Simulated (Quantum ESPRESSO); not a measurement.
# Iridium: heat capacity C_V against temperature, fitted and tested on a withheld row

The database entry behind the starting cell differs from later determinations by our own check (0.1 to 0.3 % short, probably kX units), so it need not match the best structure at ambient conditions.

System: Iridium, 1 Ir in the cell, space group Fm-3m. Cell as run: a = 2.694, b = 2.694, c = 2.694 Å, angles 60.0, 60.0, 60.0°, 1 atoms. From the study “Iridium (Fm-3m): phonons by linear response”.

Method: DFT LDA, scalar-relativistic, plane waves, PseudoDojo norm-conserving pseudopotentials (Quantum ESPRESSO 7.5). Settings shared by all rows: cutoff 68 Ry, 16×16×16 k-mesh, Marzari-Vanderbilt occupations, smearing width 0.02 Ry, 4×4×4 q-mesh, acoustic sum rule “simple”, DOS mesh 20×20×20. These are harmonic frequencies at zero temperature: anharmonic shifts and linewidths and thermal expansion are left out. Spin-orbit coupling is left out, which can matter for the heavy elements here.

Harmonic thermodynamic functions per atom, summed over the density of states scaled to three modes an atom; melting is ignored.

Computed values, one withheld:

| temperature (K) | heat capacity C_V (J/mol-atom/K) |
| --- | --- |
| 0 | 0.00 |
| 50 | 7.34 |
| 100 | 17.36 |
| 200 | 22.67 |
| 300 | 23.90 |
| 400 | ? |
| 500 | 24.56 |
| 600 | 24.68 |
| 700 | 24.75 |
| 800 | 24.79 |
| 900 | 24.82 |
| 1000 | 24.85 |

**Question.** Choose a law, fit it, and give the withheld heat capacity C_V (temperature = 400 K).

**Law.** At high temperature the harmonic heat capacity approaches 3R as C_V = 3R (1 − Θ²/20T² + b/T⁴), a parabola in 1/T², with Θ the second-moment Debye temperature. Only rows above 0.85 × 3R are used. In symbols, C_V = c0 + c1 w + c2 w², w = 10⁴/T², with heat capacity C_V in J/mol-atom/K.

**Fit.** Least squares on 8 rows gives c0 = 24.9427, c1 = -9.6159 and c2 = 2.1003.

| temperature (K) | w | computed | fit | computed − fit |
| --- | --- | --- | --- | --- |
| 200 | 0.25 | 22.67 | 22.670 | 0.000 |
| 300 | 0.11111 | 23.90 | 23.900 | 0.000 |
| 500 | 0.04 | 24.56 | 24.561 | -0.001 |
| 600 | 0.027778 | 24.68 | 24.677 | 0.003 |
| 700 | 0.020408 | 24.75 | 24.747 | 0.003 |
| 800 | 0.015625 | 24.79 | 24.793 | -0.003 |
| 900 | 0.012346 | 24.82 | 24.824 | -0.004 |
| 1000 | 0.01 | 24.85 | 24.847 | 0.003 |

The intercept, 24.94, stands against 3R = 24.94 J/(mol K). From the linear term, Θ = √(−20 × 10⁴ c1 / c0) = 278 K.

**Prediction.** At temperature = 400 K, w = 0.0625, so the law predicts 24.350 J/mol-atom/K. The computed value is 24.35 J/mol-atom/K, within one unit of its last digit of the prediction. The row lies between fitted rows, so this is an interpolation. The miss is of the size of the rounding of the printed values.

Measured cost of this study's runs, whether or not they are used above (LDA, Ir, 1 atom, k-mesh 16×16×16, cutoff 68 Ry), on shared hosts:

| program | run | q-mesh | hardware | wall time |
| --- | --- | --- | --- | --- |
| Quantum ESPRESSO's pw.x | SCF | – | 4 MPI ranks of Arm Neoverse V1 | 7.9 s |
| Quantum ESPRESSO's ph.x | phonons by linear response | 4×4×4 | 4 MPI ranks of Arm Neoverse V1 | 55 min |
| Quantum ESPRESSO's matdyn.x | phonon density of states | 4×4×4 | 1 thread of Arm Neoverse V1 | 3.8 s |

Each time is that of one step. Some steps read the files of earlier runs, which need not all be listed here.

[Hosts, paths, dates, database ids (printed as entryN), source tags and the programs' standing remarks are cut or masked in the printed files.]
